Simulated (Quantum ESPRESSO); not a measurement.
## Band extrema and thermoelectric coefficients of SnS2 (Berndtite-2T)

Wanted: the gap, valleys, effective masses and constant-relaxation-time transport of SnS2 (Berndtite-2T).

Calculated with Quantum ESPRESSO 7.5; DFT PBEsol, scalar-relativistic, plane waves, PseudoDojo norm-conserving pseudopotentials.

Most raw output is cut from this account.

The database entry behind the starting cell differs from later determinations by our own check (c about 0.5 % short), so it need not match the best structure at ambient conditions.

## 1. The structure

Symmetry: P-3m1, No. 164, trigonal system. The conventional cell has a = 3.639 Å, b = 3.639 Å, c = 5.868 Å, α = 90.00°, β = 90.00°, γ = 120.00°. Nearest to Sn lie 6 S at 2.56 Å. S has 3 Sn at 2.56 Å nearest. Farther neighbours and most contacts between anions are not listed.

## 2. A first look on a coarse mesh

A coarse mesh with broad smearing shows cheaply whether there is a gap and how far the cell is from rest. The later settings follow from it.

probe.in

```
&CONTROL
  calculation = 'scf'
  prefix      = 'x'
  outdir      = './tmp'
  pseudo_dir  = './pseudo'
  tprnfor     = .true.
  tstress     = .true.
  verbosity   = 'high'
/
&SYSTEM
  ibrav       = 0
  nat         = 3
  ntyp        = 2
  ecutwfc     = 72.0
  occupations = 'smearing'
  smearing    = 'gaussian'
  degauss     = 0.01
/
&ELECTRONS
  conv_thr         = 1.0d-07
  mixing_beta      = 0.7
  electron_maxstep = 100
/
ATOMIC_SPECIES
 Sn    118.7100  Sn.upf
 S      32.0600  S.upf
CELL_PARAMETERS angstrom
     3.639000000    0.000000000    0.000000000
    -1.819500000    3.151466000    0.000000000
     0.000000000    0.000000000    5.868000000
ATOMIC_POSITIONS crystal
 Sn     0.000000000   0.000000000   0.000000000
 S      0.333333000   0.666667000   0.250000000
 S      0.666667000   0.333333000   0.750000000
K_POINTS automatic
 6 6 4 0 0 0
```

Started as:

```bash
> OMP_NUM_THREADS=1 mpirun -n 8 pw.x -nk 8 -in probe.in > probe.out
```

Wall time 3.9 s (8 MPI ranks of Arm Neoverse V2, shared host); peak memory 0.08 GiB; 30 s of CPU time.

A gap read on the k-mesh alone can miss the band edges.

This step gave:

| Item | Value |
| --- | --- |
| free energy | -2740.4293 eV |
| energy per atom | -913.4764 eV |
| volume per atom | 22.43 Å³ |
| pressure | 1.491 GPa |
| gap on the ground-state mesh | 1.353 eV |

Force by atom:

```
atom  x (eV/Å)  y (eV/Å)  z (eV/Å)   size
 Sn1     0.000     0.000     0.000  0.000
  S2     0.000     0.000     0.135  0.135
  S3     0.000     0.000    -0.135  0.135
```

The cell starts compressed (1.5 GPa), and the mesh shows a gap of 1.35 eV.

## 3. Ground state

The self-consistent density of the unstrained cell, on which its band runs build.

scf.in, as its differences from probe.in of step 2:

```diff
@@ -7,3 +7,2 @@
   tstress     = .true.
-  verbosity   = 'high'
 /
@@ -14,8 +13,7 @@
   ecutwfc     = 72.0
-  occupations = 'smearing'
-  smearing    = 'gaussian'
-  degauss     = 0.01
+  occupations = 'fixed'
+  nbnd        = 15
 /
 &ELECTRONS
-  conv_thr         = 1.0d-07
+  conv_thr         = 1.0d-12
   mixing_beta      = 0.7
@@ -35,2 +33,2 @@
 K_POINTS automatic
- 6 6 4 0 0 0
+ 9 9 6 0 0 0
```

Started as:

```bash
> OMP_NUM_THREADS=1 mpirun -n 8 pw.x -nk 8 -in scf.in > scf.out
```

Elapsed: 12 s, on 8 MPI ranks; peak memory 0.09 GiB; 96 s of CPU time.

This step gave:

| Item | Value |
| --- | --- |
| free energy | -2740.4358 eV |
| energy per atom | -913.4786 eV |
| pressure | 1.446 GPa |
| gap on the ground-state mesh | 1.285 eV |

Force by atom:

```
atom  x (eV/Å)  y (eV/Å)  z (eV/Å)   size
 Sn1     0.000     0.000     0.000  0.000
  S2     0.000     0.000     0.141  0.141
  S3     0.000     0.000    -0.141  0.141
```

At this level the gap is 1.28 eV on the k-mesh of the self-consistent run, which can miss the band edges.

## 4. Band mesh and path

Transport needs the bands over the whole zone. They are solved at fixed density on 18×18×10 points, with empty bands.

nscf.in, as its differences from scf.in of step 3:

```diff
@@ -1,3 +1,4 @@
 &CONTROL
-  calculation = 'scf'
+  verbosity = 'high'
+  calculation = 'nscf'
   prefix      = 'x'
@@ -5,6 +6,5 @@
   pseudo_dir  = './pseudo'
-  tprnfor     = .true.
-  tstress     = .true.
 /
 &SYSTEM
+  nbnd = 22
   ibrav       = 0
@@ -14,5 +14,6 @@
   occupations = 'fixed'
-  nbnd        = 15
 /
 &ELECTRONS
+  diago_full_acc = .true.
+  diago_thr_init = 1.0d-9
   conv_thr         = 1.0d-12
@@ -33,2 +34,2 @@
 K_POINTS automatic
- 9 9 6 0 0 0
+ 18 18 10 0 0 0
```

Started as:

```bash
> OMP_NUM_THREADS=1 mpirun -n 8 pw.x -nk 8 -in nscf.in > nscf.out
```

Elapsed: 41 s, on 8 MPI ranks; peak memory 0.08 GiB.

Numbers from this step:

* gap on the band mesh: 1.280 eV

## 5. Search between mesh points

An extremum need not lie on a mesh point. Small steps around each candidate give slope and curvature, and a Newton step moves towards the true extremum.

bands.in, as its differences from nscf.in of step 4:

```diff
@@ -2,3 +2,3 @@
   verbosity = 'high'
-  calculation = 'nscf'
+  calculation = 'bands'
   prefix      = 'x'
@@ -33,3 +33,12 @@
  S      0.666667000   0.333333000   0.750000000
-K_POINTS automatic
- 18 18 10 0 0 0
+K_POINTS crystal
+ 57
+   0.000000000  0.444444444  0.300000000 1
+   0.031007157  0.428940866  0.300000000 1
+   0.000000000  0.471297427  0.300000000 1
+   0.000000000  0.444444444  0.350000000 1
+   0.021925371  0.452469685  0.300000000 1
+   0.021925371  0.414493833  0.300000000 1
+   0.021925371  0.433481759  0.335355339 1
+   0.021925371  0.433481759  0.264644661 1
+      [... 49 more points cut here ...]
```

Started as:

```bash
> OMP_NUM_THREADS=1 mpirun -n 8 pw.x -nk 8 -in bands.in > bands.out
```

It took 8.4 s on 8 MPI ranks; peak memory 0.09 GiB.

## 6. Search between mesh points

Changes to bands.in since step 5:

```diff
@@ -35,10 +35,10 @@
  57
-   0.000000000  0.444444444  0.300000000 1
-   0.031007157  0.428940866  0.300000000 1
-   0.000000000  0.471297427  0.300000000 1
-   0.000000000  0.444444444  0.350000000 1
-   0.021925371  0.452469685  0.300000000 1
-   0.021925371  0.414493833  0.300000000 1
-   0.021925371  0.433481759  0.335355339 1
-   0.021925371  0.433481759  0.264644661 1
+   0.000000000  0.457875805  0.323603943 1
+   0.010335719  0.452707945  0.323603943 1
+   0.000000000  0.466826799  0.323603943 1
+   0.000000000  0.457875805  0.340270610 1
+   0.007308457  0.460550885  0.323603943 1
+   0.007308457  0.447892268  0.323603943 1
+   0.007308457  0.454221576  0.335389056 1
+   0.007308457  0.454221576  0.311818830 1
       [... 49 more points cut here ...]
```

Run time: 8.1 s. Hardware: 8 MPI ranks; peak memory 0.09 GiB.

## 7. Curvature at the band edges

Central differences along 13 directions give the curvature at each extremum. Two step lengths are used, which the caption names.

Changes to bands.in since step 6:

```diff
@@ -34,11 +34,11 @@
 K_POINTS crystal
- 57
-   0.000000000  0.457875805  0.323603943 1
-   0.010335719  0.452707945  0.323603943 1
-   0.000000000  0.466826799  0.323603943 1
-   0.000000000  0.457875805  0.340270610 1
-   0.007308457  0.460550885  0.323603943 1
-   0.007308457  0.447892268  0.323603943 1
-   0.007308457  0.454221576  0.335389056 1
-   0.007308457  0.454221576  0.311818830 1
-      [... 49 more points cut here ...]
+ 265
+   0.000000000  0.457765712  0.323733714 1
+   0.023166594  0.446182415  0.323733714 1
+   0.000000000  0.477828567  0.323733714 1
+   0.000000000  0.457765712  0.361090562 1
+   0.016381255  0.463761665  0.323733714 1
+   0.016381255  0.435388503  0.323733714 1
+   0.016381255  0.449575084  0.350148995 1
+   0.016381255  0.449575084  0.297318433 1
+      [... 257 more points cut here ...]
```

The job ended after 43 s (8 MPI ranks; peak memory 0.09 GiB).

This step gave:

| Item | Value |
| --- | --- |
| gap | 1.271 eV |
| least direct gap at the extrema | 1.846 eV |

Principal masses from central differences at 0.008 and 0.03 1/Å; none where several bands meet, where no mass tensor could be fitted or where the gap at the point is too small for a parabola; 0.04 and 0.08 1/Å away from Γ, extrapolated to zero step, since the plane-wave count jumps with k. Band extrema:

```
      band              point      k1      k2       k3  valleys in the zone  degeneracy  E - E_VBM (eV)  direct gap there (eV)  m1 (m_e)  m2 (m_e)  m3 (m_e)  DOS mass of one valley (m_e)  conductivity mass (m_e)  non-parabolicity (1/eV)
conduction      (0,0.46,0.32)       0  0.4578   0.3237                    6           1           1.271                  1.862     0.226     0.519     0.722                         0.439                    0.388                        -
conduction                  Γ       0       0        0                    1           1           1.836                  1.846     0.164     0.164      0.21                         0.178                    0.177                        -
conduction                  K  0.3333  0.3333        0                    2           1           1.929                  3.413     0.455      1.04      1.04                         0.789                    0.728                        -
   valence           Γ-K 0.18  0.0603  0.0603        0                    6           1               0                  2.506     0.315      3.21      7.69                          1.98                    0.828                        -
   valence  (0.28,0.33,-0.47)  0.2764  0.3255  -0.4722                   12           1         -0.3525                  3.264     0.683      7.81      62.7                          6.94                     1.86                        -
```

Cartesian directions of the cell. Directional masses, by row:

```
      band              point  branch from the edge  offset from the edge (eV)  m along 100 (m_e)  m along 010 (m_e)  m along 001 (m_e)  m along 110 (m_e)  m along 101 (m_e)  m along 011 (m_e)  m along 111 (m_e)
conduction      (0,0.46,0.32)                     1                          0              0.226              0.721              0.519              0.344              0.315              0.594              0.385
conduction                  Γ                     1                          0              0.164              0.164               0.21              0.164              0.184              0.184              0.177
conduction                  K                     1                          0               1.04               1.04              0.455               1.04              0.633              0.633              0.728
   valence           Γ-K 0.18                     1                          0               2.29               4.32              0.339               6.37              0.976              0.505               1.11
   valence  (0.28,0.33,-0.47)                     1                          0               2.26               2.58               1.32               1.37              0.919              0.901                0.7
```

The refined gap is 1.271 eV, 14 meV under the value on the ground-state mesh, which misses an extremum.

(Continued in part 2 of 2.)

[Launcher and loader lines and one remark on files are left out of these logs.]

[Logs are printed without paths, hosts, clocks, repeated set-up lines and the standing remarks that a program may print on its own settings, such as how far it seeks lower states.]

[Hosts, paths, dates, database ids (printed as entryN), source tags and the programs' standing remarks are cut or masked in the printed files.]
